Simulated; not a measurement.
# Monolayer SnO, strain -1 %: surface electronic structure

Aim: the bands that angle-resolved photoemission would see on monolayer SnO, strain -1 %, and the vacuum level. Spin–orbit coupling is left out of the bands unless a step names it.

Method: DFT, PBEsol, plane-wave PAW, scalar-relativistic; PAW set soft_1.

## (1) Starting point

The cell holds 4 atoms: 2 Sn and 2 O. Its edges and angles: a = 3.761 Å, b = 3.761 Å, c = 17.736 Å, α = 90.0°, β = 90.0°, γ = 82.3°. It derives from SnO. How the cell was made: sheets cut from a layered crystal; 1 sheet; biaxial strain (%): -1. Regions: L1, 1 atom (1 Sn); L2, 2 atoms (2 O); L3, 1 atom (1 Sn). Vacuum lies along c.

## (2) Relaxing the atoms

The cut or typed positions aren't at rest, and spectra shift with geometry, so the relaxation comes first. A dispersion term is on.

Contents of input.yaml:

```yaml
crystal:
  lattice:
    - [3.7606450187, 0.0, 0.0]
    - [0.5028927087, 3.7268686432, 0.0]
    - [0.0, 0.0, 17.73552]
  atoms:
    - { symbol: Sn, position: [0.0, 0.0, 0.577119814] }
    - { symbol: O, position: [0.93, 0.57, 0.501880971] }
    - { symbol: O, position: [0.57, 0.93, 0.501880971] }
    - { symbol: Sn, position: [0.559, 0.559, 0.422880186] }
kpoints:
  mp_grid: { grid: [6, 6, 1] }
scf:
  occupations: { method: fermi_dirac, width: 0.02 }
  n_extra_bands: 8
hamiltonian:
  xc: pbesol
  pseudopotentials: { kind: paw, paw: { folder: soft_1 }, xc_functional: pbe }
  dispersion: d3bj
output:
  forces: true
  write_potential: true
  volumetric_format: []
relax:
  f_tol: 0.03
  max_steps: 45
```

Command:

```sh
$ dft run input.yaml --threads 4 --pin off --max-ram 11264MiB --backend cpu --events-out ev --progress --plain --runs-dir out
```

Numbers of over 12 decimals in the logs are rounded to 6 here.

The log of the run:

```text
scf.n_extra_bands = 8 over 20 filled bands (N_el = 40.0): the run solves 28 bands
Engine: dft, aarch64-unknown-linux-gnu
Pseudopotentials: kind: paw
Pseudopotential: Sn, paw, valence charge 14, recommended cutoff 420 eV (normal), soft_1/Sn.paw
Pseudopotential: O, paw, valence charge 6, recommended cutoff 420 eV (normal), soft_1/O.paw
Functional definition: PBEsol
  exchange = pbesol_x
  correlation = pbesol_c
Crystal: 4 atoms, lattice volume = 248.571 Å³
Basis set: ecut = 420 eV, 4863 PW (Γ), exchange–correlation on 54×54×240 points (8 copies of the dense FFT grid, shifted against one another)
Bands: 28, of which v1, the nominal top of the filled ones, is band 20 counted from 1 (19 counted from 0)
Symmetry: 2 space group operations
Space group: Cm (ITA 8), of the structure as read, at distance tolerance 6.3e-5 Å
k-points: 13 of 36 (time reversal used)
Non-local potential: Sn, projectors of the file, l = 0: 2, l = 1: 2, l = 2: 2, l = 3: 1
Non-local potential: O, projectors of the file, l = 0: 2, l = 1: 2, l = 2: 1
PAW form: soft (Blöchl's): semilocal exchange-correlation on the pseudo side does not see the compensation charge
PAW frozen core: Sn, regenerated for the run's functional, and the local potential with it (the file was generated under x = pbe(κ = 0.804, μ = 0.219515), c = pbe(β = 0.066725))
PAW frozen core: O, regenerated for the run's functional, and the local potential with it (the file was generated under x = pbe(κ = 0.804, μ = 0.219515), c = pbe(β = 0.066725))
PAW one-centre angular grid: Sn, 590 points (default); XC on 64 Gauss nodes
PAW one-centre angular grid: O, 110 points (default); XC on 64 Gauss nodes
Initial density: superposition of atomic densities (neutral atoms: chi_scale 0, normalization atom)
Initial wavefunctions: pseudopotential atomic-orbital guess
Functional: x = pbesol(κ = 0.804, μ = 0.123457), c = pbesol(β = 0.046)
SCF iter   1: F=—  HF=-13022.703213 eV  |F-HF|=—  |Δ(HF+E_count)|=         —  Δρ=8.14e-2  dr2=2.24e1  ethr=3.10e-3  ⟨swp⟩=7.5  Hψ=1988  notcnv=0
preconditioner: auto → Resta (q_TF=auto, 2.012 Å⁻¹)  ε∞=1.6  [insulator: Δε(μ)=3.011 eV  Ē_g=19.230 eV  σ=0.020 eV  W_gap=1.00  n_scr=38 (ndim 8)  ℏωp=14.9 eV  f_vac=0.617  D(μ)=0.00/eV (n_scr^D=0)  ε∞_Penn≈1.6  vacuum switching on, ρ_ref=2.7e-2 e/Å³]
SCF iter   2: F=—  HF=-13023.619398 eV  |F-HF|=—  |Δ(HF+E_count)|=   9.16e-1  Δρ=1.15e-1  dr2=4.57e1  ethr=3.10e-3  ⟨swp⟩=4.0  Hψ=1047  notcnv=0  defer=30
preconditioner: auto → LDOS  [insulator: Δε(μ)=0.142 eV  Ē_g=17.592 eV  σ=0.020 eV  W_gap=0.94  n_scr=38 (ndim 8)  ℏωp=14.9 eV  f_vac=0.631  D(μ)=0.74/eV (n_scr^D=4)  ε∞_Penn≈1.7  β→1.0]
SCF iter   3: F=—  HF=-13017.862373 eV  |F-HF|=—  |Δ(HF+E_count)|=    5.76e0  Δρ=2.18e-2  dr2=6.40e-1  ethr=3.10e-3  ⟨swp⟩=3.4  Hψ=886  notcnv=0  defer=29
SCF iter   4: F=—  HF=-13017.754550 eV  |F-HF|=—  |Δ(HF+E_count)|=   1.08e-1  Δρ=5.66e-3  dr2=1.39e-1  ethr=1.60e-3  ⟨swp⟩=2.0  Hψ=624  notcnv=0  defer=31
SCF iter   5: F=—  HF=-13017.744126 eV  |F-HF|=—  |Δ(HF+E_count)|=   1.04e-2  Δρ=3.50e-3  dr2=2.47e-2  ethr=3.48e-4  ⟨swp⟩=2.6  Hψ=484  notcnv=0  defer=31
SCF iter   6: F=—  HF=-13017.743484 eV  |F-HF|=—  |Δ(HF+E_count)|=   6.42e-4  Δρ=1.96e-3  dr2=9.83e-3  ethr=6.18e-5  ⟨swp⟩=2.3  Hψ=421  notcnv=0  defer=31
SCF iter   7: F=—  HF=-13017.742618 eV  |F-HF|=—  |Δ(HF+E_count)|=   8.66e-4  Δρ=2.82e-4  dr2=2.53e-4  ethr=2.46e-5  ⟨swp⟩=2.1  Hψ=446  notcnv=0  defer=31
SCF iter   8: F=-13017.742595 eV  HF=-13017.742606 eV  |F-HF|=1.08e-5  |Δ(HF+E_count)|=   1.22e-5  Δρ=9.49e-5  dr2=1.84e-5  ethr=5.63e-8  ⟨swp⟩=11.3  Hψ=3216  notcnv=0
SCF 1 converged in 8 iterations: F = -13017.742595 eV  dr2 = 1.84e-5
  greatest PAW one-centre occupation: 0.993 electrons in one spin orbital (limit 2), on the Sn atom at site 0 (counted from 0), in its partial waves of l = 2
relax step   1: F+E_penalty+E_count = -13017.74259523 eV  Δ(F+E_penalty+E_count) = +0.000e0 eV  max|allowed force component| = 7.351e0 eV/Å  Δτ_max = 0.0000 Å  (8 SCF iters, dr2 threshold 2.25e-5 eV, accepted)
Initial density: handed on by an earlier stage of this run
Initial wavefunctions: those handed on with the density
iter 1 solved again at ethr=1.02e-3 eV; its pass at ethr=3.10e-3 eV (dr2=4.09e-1 eV) is discarded
SCF iter   1: F=—  HF=-13020.810125 eV  |F-HF|=—  |Δ(HF+E_count)|=         —  Δρ=1.34e-2  dr2=4.09e-1  ethr=1.02e-3  ⟨swp⟩=1.1  Hψ=2011  notcnv=0  defer=18
preconditioner: auto → Resta (q_TF=auto, 2.012 Å⁻¹)  ε∞=1.6  [insulator: Δε(μ)=2.404 eV  Ē_g=18.714 eV  σ=0.020 eV  W_gap=1.00  n_scr=38 (ndim 8)  ℏωp=14.9 eV  f_vac=0.653  D(μ)=0.00/eV (n_scr^D=0)  ε∞_Penn≈1.6  vacuum switching on, ρ_ref=2.5e-2 e/Å³]
SCF iter   2: F=—  HF=-13020.694828 eV  |F-HF|=—  |Δ(HF+E_count)|=   1.15e-1  Δρ=5.58e-3  dr2=7.94e-2  ethr=1.02e-3  ⟨swp⟩=2.5  Hψ=506  notcnv=0  defer=18
SCF iter   3: F=—  HF=-13020.686494 eV  |F-HF|=—  |Δ(HF+E_count)|=   8.33e-3  Δρ=3.89e-3  dr2=3.40e-2  ethr=1.98e-4  ⟨swp⟩=3.2  Hψ=663  notcnv=0  defer=39
SCF iter   4: F=—  HF=-13020.681096 eV  |F-HF|=—  |Δ(HF+E_count)|=   5.40e-3  Δρ=1.25e-3  dr2=2.01e-3  ethr=8.51e-5  ⟨swp⟩=2.1  Hψ=569  notcnv=0  defer=38
SCF iter   5: F=—  HF=-13020.681235 eV  |F-HF|=—  |Δ(HF+E_count)|=   1.39e-4  Δρ=3.58e-4  dr2=4.41e-4  ethr=5.02e-6  ⟨swp⟩=2.2  Hψ=548  notcnv=0  defer=38
SCF iter   6: F=-13020.681219 eV  HF=-13020.681213 eV  |F-HF|=5.47e-6  |Δ(HF+E_count)|=   2.18e-5  Δρ=9.91e-5  dr2=1.75e-5  ethr=2.50e-7  ⟨swp⟩=12.4  Hψ=3405  notcnv=0
SCF 2 converged in 6 iterations: F = -13020.681219 eV  dr2 = 1.75e-5
  greatest PAW one-centre occupation: 0.994 electrons in one spin orbital (limit 2), on the Sn atom at site 0 (counted from 0), in its partial waves of l = 2
relax step   2: F+E_penalty+E_count = -13020.68121872 eV  Δ(F+E_penalty+E_count) = -2.939e0 eV  max|allowed force component| = 2.989e0 eV/Å  Δτ_max = 0.1902 Å  (6 SCF iters, dr2 threshold 1.00e-4 eV, accepted)
iter 1 solved again at ethr=1.12e-3 eV; its pass at ethr=3.10e-3 eV (dr2=4.47e-1 eV) is discarded
SCF iter   1: F=—  HF=-13021.466303 eV  |F-HF|=—  |Δ(HF+E_count)|=         —  Δρ=1.04e-2  dr2=4.47e-1  ethr=1.12e-3  ⟨swp⟩=1.2  Hψ=1895  notcnv=0  defer=17
preconditioner: auto → Resta (q_TF=auto, 2.012 Å⁻¹)  ε∞=1.6  [insulator: Δε(μ)=2.612 eV  Ē_g=18.853 eV  σ=0.020 eV  W_gap=1.00  n_scr=38 (ndim 8)  ℏωp=14.9 eV  f_vac=0.657  D(μ)=0.00/eV (n_scr^D=0)  ε∞_Penn≈1.6  vacuum switching on, ρ_ref=2.6e-2 e/Å³]
SCF iter   2: F=—  HF=-13021.324538 eV  |F-HF|=—  |Δ(HF+E_count)|=   1.42e-1  Δρ=4.43e-3  dr2=4.66e-2  ethr=1.12e-3  ⟨swp⟩=2.9  Hψ=535  notcnv=0  defer=17
SCF iter   3: F=—  HF=-13021.313200 eV  |F-HF|=—  |Δ(HF+E_count)|=   1.13e-2  Δρ=1.89e-3  dr2=7.92e-3  ethr=1.17e-4  ⟨swp⟩=2.6  Hψ=578  notcnv=0  defer=30
SCF iter   4: F=—  HF=-13021.311796 eV  |F-HF|=—  |Δ(HF+E_count)|=   1.40e-3  Δρ=6.87e-4  dr2=8.47e-4  ethr=1.98e-5  ⟨swp⟩=2.0  Hψ=525  notcnv=0  defer=35
SCF iter   5: F=—  HF=-13021.311787 eV  |F-HF|=—  |Δ(HF+E_count)|=   9.77e-6  Δρ=4.22e-4  dr2=4.15e-4  ethr=2.12e-6  ⟨swp⟩=2.2  Hψ=567  notcnv=0  defer=34
SCF iter   6: F=-13021.311722 eV  HF=-13021.311718 eV  |F-HF|=4.04e-6  |Δ(HF+E_count)|=   6.90e-5  Δρ=8.52e-5  dr2=8.55e-6  ethr=2.50e-7  ⟨swp⟩=12.3  Hψ=3362  notcnv=0
SCF 3 converged in 6 iterations: F = -13021.311722 eV  dr2 = 8.55e-6
  greatest PAW one-centre occupation: 0.994 electrons in one spin orbital (limit 2), on the Sn atom at site 3 (counted from 0), in its partial waves of l = 2
relax step   3: F+E_penalty+E_count = -13021.31172168 eV  Δ(F+E_penalty+E_count) = -6.305e-1 eV  max|allowed force component| = 8.397e-1 eV/Å  Δτ_max = 0.1949 Å  (6 SCF iters, dr2 threshold 1.00e-4 eV, accepted)
SCF iter   1: F=—  HF=-13021.392931 eV  |F-HF|=—  |Δ(HF+E_count)|=         —  Δρ=3.45e-3  dr2=4.88e-2  ethr=1.95e-3  ⟨swp⟩=3.9  Hψ=1009  notcnv=0  defer=36
preconditioner: auto → Resta (q_TF=auto, 2.012 Å⁻¹)  ε∞=1.6  [insulator: Δε(μ)=2.553 eV  Ē_g=18.826 eV  σ=0.020 eV  W_gap=1.00  n_scr=38 (ndim 8)  ℏωp=14.9 eV  f_vac=0.654  D(μ)=0.00/eV (n_scr^D=0)  ε∞_Penn≈1.6  vacuum switching on, ρ_ref=2.6e-2 e/Å³]
SCF iter   2: F=—  HF=-13021.378420 eV  |F-HF|=—  |Δ(HF+E_count)|=   1.45e-2  Δρ=1.59e-3  dr2=6.18e-3  ethr=1.22e-4  ⟨swp⟩=2.8  Hψ=656  notcnv=0  defer=32
SCF iter   3: F=—  HF=-13021.377154 eV  |F-HF|=—  |Δ(HF+E_count)|=   1.27e-3  Δρ=7.10e-4  dr2=1.22e-3  ethr=1.54e-5  ⟨swp⟩=2.3  Hψ=506  notcnv=0  defer=32
SCF iter   4: F=—  HF=-13021.376967 eV  |F-HF|=—  |Δ(HF+E_count)|=   1.87e-4  Δρ=1.99e-4  dr2=6.02e-5  ethr=3.05e-6  ⟨swp⟩=2.0  Hψ=494  notcnv=0  defer=32
SCF iter   5: F=—  HF=-13021.376976 eV  |F-HF|=—  |Δ(HF+E_count)|=   8.49e-6  Δρ=1.33e-4  dr2=4.33e-5  ethr=1.39e-7  ⟨swp⟩=14.0  Hψ=3627  notcnv=0
SCF iter   6: F=-13021.376968 eV  HF=-13021.376969 eV  |F-HF|=2.92e-7  |Δ(HF+E_count)|=   7.03e-6  Δρ=2.60e-5  dr2=1.23e-6  ethr=1.08e-7  ⟨swp⟩=13.1  Hψ=3330  notcnv=0
SCF 4 converged in 6 iterations: F = -13021.376968 eV  dr2 = 1.23e-6
relax step   4: F+E_penalty+E_count = -13021.37696829 eV  Δ(F+E_penalty+E_count) = -6.525e-2 eV  max|allowed force component| = 7.130e-3 eV/Å  Δτ_max = 0.0988 Å  (6 SCF iters, dr2 threshold 5.56e-5 eV, accepted)
iter 1 solved again at ethr=3.10e-9 eV; its pass at ethr=3.10e-3 eV (dr2=1.24e-6 eV) is discarded
SCF iter   1: F=—  HF=-13021.377002 eV  |F-HF|=—  |Δ(HF+E_count)|=         —  Δρ=2.60e-5  dr2=1.24e-6  ethr=3.10e-9  ⟨swp⟩=1.0  Hψ=1040  notcnv=0  defer=32
preconditioner: auto → Resta (q_TF=auto, 2.012 Å⁻¹)  ε∞=1.6  [insulator: Δε(μ)=2.565 eV  Ē_g=18.824 eV  σ=0.020 eV  W_gap=1.00  n_scr=38 (ndim 8)  ℏωp=14.9 eV  f_vac=0.654  D(μ)=0.00/eV (n_scr^D=0)  ε∞_Penn≈1.6  vacuum switching on, ρ_ref=2.6e-2 e/Å³]
SCF iter   2: F=—  HF=-13021.376969 eV  |F-HF|=—  |Δ(HF+E_count)|=   3.36e-5  Δρ=1.59e-5  dr2=5.20e-7  ethr=3.09e-9  ⟨swp⟩=2.2  Hψ=453  notcnv=0  defer=32
SCF iter   3: F=—  HF=-13021.376969 eV  |F-HF|=—  |Δ(HF+E_count)|=   1.04e-8  Δρ=8.78e-6  dr2=1.23e-7  ethr=1.30e-9  ⟨swp⟩=2.0  Hψ=435  notcnv=0  defer=32
SCF iter   4: F=-13021.376969 eV  HF=-13021.376969 eV  |F-HF|=9.57e-10  |Δ(HF+E_count)|=   3.81e-8  Δρ=3.63e-6  dr2=2.87e-8  ethr=2.50e-10  ⟨swp⟩=9.9  Hψ=2380  notcnv=0
SCF 5 converged in 4 iterations: F = -13021.376969 eV  dr2 = 2.87e-8
relax step   5: F+E_penalty+E_count = -13021.37696880 eV  Δ(F+E_penalty+E_count) = -5.065e-7 eV  max|allowed force component| = 7.249e-3 eV/Å  Δτ_max = 0.0000 Å  (4 SCF iters, accepted)
NSCF: frozen V_eff on 13 k-points
the band table was solved once a step of the walk had ended and its energy, with any forces and stress, was formed, with the checks that follow a solve (2369 applications of the Hamiltonian). They found nothing against the state; the energy, forces and stress were not computed again (output.eigenvalues in the input reference)
SCF converged after 4 iterations
Free energy (F): -13021.376969 eV
Harris-Foulkes:  -13021.376969 eV  (|F-HF|=9.57e-10)
Internal energy: -13021.376969 eV  (E = F + TS)
E sigma→0 (E₀):  -13021.376969 eV
Fermi energy:    -0.163681 eV
--- Per-component energies (eV) ---
  E_band       = -586.154333
  E_kinetic    = 672.600502
  E_local      = -21713.331141  (includes V_loc(G=0)·N_el)
  E_nonlocal   = 399.910758
  E_hartree    = 10563.966878
  E_xc         = -390.467245
  E_vxc        = -341.604882  (∫ρ·V_xc dr)
  E_paw        = -8904.658580  (= ΣΔE_a)
  E_vpaw       = -731.657530  (= ΣTr[D̂ρ^β])
  E_aug_tail   = 0.002009  (compensation charges beyond the density's cutoff)
  E_ewald      = 6350.410314
  E_disp       = -0.450720  (pairwise vdW)
  E_core_change = 0.640255  (= ΣΔE_core)
  E_smearing   = -0.000000  (= −TS)
  E_closure    = -0.000000  (closes the sum)
  Σ components = -13021.376969   (vs F -13021.376969, Δ=0.00e0)
--- Forces (eV/Å), atoms counted from 1 ---
  atom   1  Sn    -0.00545118    -0.00476502     0.00156442
  atom   2  O      0.00456768     0.00669519    -0.00017084
  atom   3  O      0.00724587     0.00363134    -0.00017084
  atom   4  Sn    -0.00637609    -0.00557351    -0.00113895
  max |Σ_I F_I| component: 8.38e-5 eV/Å
--- Band table (eV; the first three rows and the last of 13) ---
  k-point 0: bands = [... 16 lower, -4.0438, -3.5949, -2.1507, -1.6120, 1.5468, 1.8573, 3.8499, 3.9404, ... 4 higher]
  k-point 1: bands = [... 16 lower, -3.9731, -3.8287, -2.4653, -1.5644, 2.1897, 2.3816, 3.0812, 4.2054, ... 4 higher]
  k-point 2: bands = [... 16 lower, -4.5780, -3.9316, -2.7001, -1.5759, 1.9484, 2.2864, 3.4807, 4.0586, ... 4 higher]
  k-point 12: bands = [... 16 lower, -3.0082, -2.5294, -1.8667, -1.7278, 1.4666, 1.7349, 3.5645, 4.0215, ... 4 higher]
--- Relaxed structure (5 steps of the walk, 5 accepted, 0 SCFs on fresh bases) ---
  F+E_penalty+E_count = -13021.37696880 eV   max|allowed force component| = 7.249e-3 eV/Å
  atoms:
    - { symbol: Sn, position: [0.014910, 0.014910, 0.567603] }
    - { symbol: O, position: [1.014577, 0.514522, 0.500941] }
    - { symbol: O, position: [0.514522, 1.014577, 0.500941] }
    - { symbol: Sn, position: [0.514991, 0.514991, 0.434277] }
```

Wall time 7.6 s (4 threads of Arm Neoverse V2, shared host); peak memory 0.5 GiB.

The steps of the relaxation:

```
step  energy less that of the first step (eV)  largest force component (eV/Å)
   1                                   0.0000                          7.3506
   2                                  -2.9386                          2.9889
   3                                  -3.5691                          0.8397
   4                                  -3.6344                          0.0071
   5                                  -3.6344                          0.0072
```

The run keeps the 2 symmetry operations that it works with, so distortions that break them were not tested.

The atoms that moved most (Å):

```
atom      dx      dy      dz  length
  O3  -0.166   0.315  -0.017   0.357
  O2   0.290  -0.207  -0.017   0.357
 Sn4  -0.188  -0.164   0.202   0.321
 Sn1   0.064   0.056  -0.169   0.189
```

The relaxed structure:

```xyz
4
Lattice="3.7606 0.0000 0.0000 0.5029 3.7269 0.0000 0.0000 0.0000 17.7355" Properties=species:S:1:pos:R:3
Sn    0.0636    0.0556   10.0667
O     4.0742    1.9176    8.8845
O     2.4452    3.7812    8.8845
Sn    2.1957    1.9193    7.7021
```

Numbers from this step:

| Quantity | Value |
| --- | --- |
| free energy | -13021.3770 eV |
| Fermi energy | -0.1637 eV |
| symmetry operations | 2 |
| gap on the k-mesh | 2.565 eV |
| ionisation potential, upper face | 5.472 eV |
| upper vacuum level less the lowest empty level (Kohn–Sham affinity) | 2.906 eV |
| ionisation potential, lower face | 5.472 eV |

The relaxation ends 909 meV an atom lower, with a largest force component of 0.0072 eV/Å.

## (3) Layer-resolved bands, DOS and potential

The main run: bands along the zone's path, the projected DOS and the planar potential.

Contents of input.yaml:

```yaml
crystal:
  lattice:
    - [3.7606450189, 0.0, 0.0]
    - [0.5028927087, 3.726868643, 0.0]
    - [0.0, 0.0, 17.73552]
  atoms:
    - { symbol: Sn, position: [0.0149102498, 0.0149102498, 0.56760324] }
    - { symbol: O, position: [1.0145769052, 0.5145215727, 0.5009410811] }
    - { symbol: O, position: [0.5145215727, 1.0145769052, 0.5009410811] }
    - { symbol: Sn, position: [0.5149912723, 0.5149912723, 0.4342765398] }
kpoints:
  mp_grid: { grid: [8, 8, 1] }
scf:
  occupations: { method: fermi_dirac, width: 0.02 }
  n_extra_bands: 8
hamiltonian:
  xc: pbesol
  pseudopotentials: { kind: paw, paw: { folder: soft_1 }, xc_functional: pbe }
output:
  forces: true
  write_potential: true
  volumetric_format: []
  dos:
    projected: true
    de: 0.05
    e_range: [-30, 12]
    method: { smearing: { sigma: 0.12, scheme: gaussian } }
  eigenstates:
    kpoints:
      - [0.5, 0.0, 0.0]
      - [0.45833333, 0.0, 0.0]
      - [0.41666667, 0.0, 0.0]
      - [0.375, 0.0, 0.0]
      - [0.33333333, 0.0, 0.0]
      - [0.29166667, 0.0, 0.0]
      # [... 38 more points ...]
      - [0.05555556, -0.05555556, 0.0]
      - [0.02777778, -0.02777778, 0.0]
    e_range: [-8.0, 6.0]
    unfold:
      supercell_matrix: [[1, 0, 0], [0, 1, 0], [0, 0, 1]]
      layers:
        axis: 3
        edges: [0.20874, 0.450942, 0.467109, 0.53477, 0.550105, 0.793139]
```

The log of the run:

```text
[...]
Crystal: 4 atoms, lattice volume = 248.571 Å³
Basis set: ecut = 420 eV, 4863 PW (Γ), exchange–correlation on 54×54×240 points (8 copies of the dense FFT grid, shifted against one another)
Bands: 28, of which v1, the nominal top of the filled ones, is band 20 counted from 1 (19 counted from 0)
Symmetry: 2 space group operations
[...]
k-points: 21 of 64 (time reversal used)
[...]
SCF iter   1: F=—  HF=-13024.647648 eV  |F-HF|=—  |Δ(HF+E_count)|=         —  Δρ=7.01e-2  dr2=1.48e1  ethr=3.10e-3  ⟨swp⟩=8.3  Hψ=3255  notcnv=0
[...]
SCF iter  10: F=-13020.926226 eV  HF=-13020.926226 eV  |F-HF|=3.63e-8  |Δ(HF+E_count)|=   1.40e-8  Δρ=1.88e-6  dr2=4.08e-8  ethr=2.50e-10  ⟨swp⟩=20.0  Hψ=5515  notcnv=0
SCF 1 converged in 10 iterations: F = -13020.926226 eV  dr2 = 4.08e-8
[...]
NSCF: frozen V_eff on 46 k-points
WARN: The input density's exchange-correlation potential varies sharply where the density is thin. Do not read a vacuum level from v_tot or v_xc, or from such a field of the output density. On a cell that repeats whose density bears no net charge and no dipole along the vacuum's axis use v_es (v_loc + v_h of the components); under efield.dipole_correction with no amplitude use v_es + v_field, which holds any external [...]
SCF converged after 10 iterations
Free energy (F): -13020.926226 eV
[...]
Internal energy: -13020.926226 eV  (E = F + TS)
E sigma→0 (E₀):  -13020.926226 eV
Fermi energy:    -0.108624 eV
[...]
--- Forces (eV/Å), atoms counted from 1 ---
  atom   1  Sn    -0.00544600    -0.00476049     0.02789398
  atom   2  O      0.00459700     0.00670369    -0.00052958
  atom   3  O      0.00725821     0.00365926    -0.00052958
  atom   4  Sn    -0.00640896    -0.00560223    -0.02691912
  max |Σ_I F_I| component: 8.43e-5 eV/Å
--- Band table (eV; the first three rows and the last of 21) ---
  k-point 0: bands = [... 16 lower, -4.0437, -3.5948, -2.1507, -1.6119, 1.5468, 1.8573, 3.8499, 3.9404, ... 4 higher]
  k-point 1: bands = [... 16 lower, -4.0030, -3.7327, -2.3429, -1.5822, 1.9302, 2.1778, 3.4064, 4.0644, ... 4 higher]
  k-point 2: bands = [... 16 lower, -4.1813, -3.8375, -2.6944, -1.5397, 2.4381, 2.6553, 2.8172, 3.9469, ... 4 higher]
  k-point 20: bands = [... 16 lower, -3.0081, -2.5293, -1.8666, -1.7278, 1.4666, 1.7350, 3.5645, 4.0215, ... 4 higher]
```

Wall time 9.6 s (4 threads); peak memory 0.6 GiB.

Numbers from this step:

- free energy: -13020.9262 eV
- Fermi energy: -0.1086 eV
- gap on the k-mesh: 2.582 eV
- zero of energy: valence-band maximum
- share of occupied states in no projected shell: 0.0031 of the occupied states in the window
- ionisation potential, upper face: 5.405 eV
- upper vacuum level less the lowest empty level (Kohn–Sham affinity): 2.907 eV
- ionisation potential, lower face: 5.405 eV
- gap on the path: 2.498 eV

A(k,E), total over k along the path and E. Zero: valence-band maximum.

Values in eV⁻¹, 12 rows by 16 columns, each cell a mean:
```
1.73 1.50 3.24 2.31 2.30 2.99 2.39 1.72 0.88 1.53 0.48 0.73 1.37 3.18 2.93 2.16
0.14 1.16 0.77 1.39 1.41 1.21 2.50 1.53 1.13 1.13 1.58 1.64 2.19 1.56 0.74 1.53
0.33 1.54 2.17 1.19 0.88 1.72 0.90 1.29 0.97 0.37 0.29 0.89 0.44 1.23 2.04 0.86
1.47 0.33 0.08 0.66 0.97 0.11 0.05 0.14 0.87 1.43 1.55 0.93 0.87 0.41 0.19 1.00
0.05 0.04 0.04 0.05 0.05 0.04 0.04 0.04 0.05 0.06 0.06 0.07 0.06 0.04 0.04 0.05
0.08 0.15 0.18 0.15 0.14 0.15 0.13 0.10 0.11 0.13 0.11 0.21 0.50 0.45 0.21 0.15
1.63 0.92 1.04 1.56 1.64 1.61 1.67 1.84 2.44 2.02 1.98 1.01 0.50 0.53 0.90 1.58
0.18 0.82 0.72 0.34 0.36 0.21 0.77 0.86 0.85 1.47 1.53 2.35 1.74 1.35 0.96 0.42
0.75 1.39 1.69 1.60 1.52 1.64 1.06 1.03 0.35 0.09 0.09 0.12 0.94 1.03 1.58 1.48
2.50 1.06 0.33 0.89 0.92 0.52 0.94 0.76 0.90 1.00 1.07 0.98 0.92 1.45 1.03 0.91
0.45 1.68 2.37 1.76 1.71 2.04 0.66 0.81 0.85 0.79 0.74 0.83 1.19 1.45 1.66 1.72
1.29 0.39 0.08 0.09 0.11 0.22 1.09 0.10 0.03 0.03 0.03 0.35 0.63 0.15 0.09 0.09
```
Columns: k along the path (Å⁻¹) from 0 to 3.22 (not evenly spaced); rows upwards: E (eV) from -6.42 to 6.37.

(Continued in part 2 of 3.)

[Logs are printed without paths, hosts, clocks, repeated set-up lines and the standing remarks that a program may print on its own settings, such as how far it seeks lower states.]

[Hosts, paths, dates, database ids (printed as entryN), source tags and the programs' standing remarks are cut or masked in the printed files.]

[Maps of the electrostatic potential energy from the program leave out the sawtooth potential of an applied field or a dipole correction, so their vacuum need not be flat; work functions include it.]
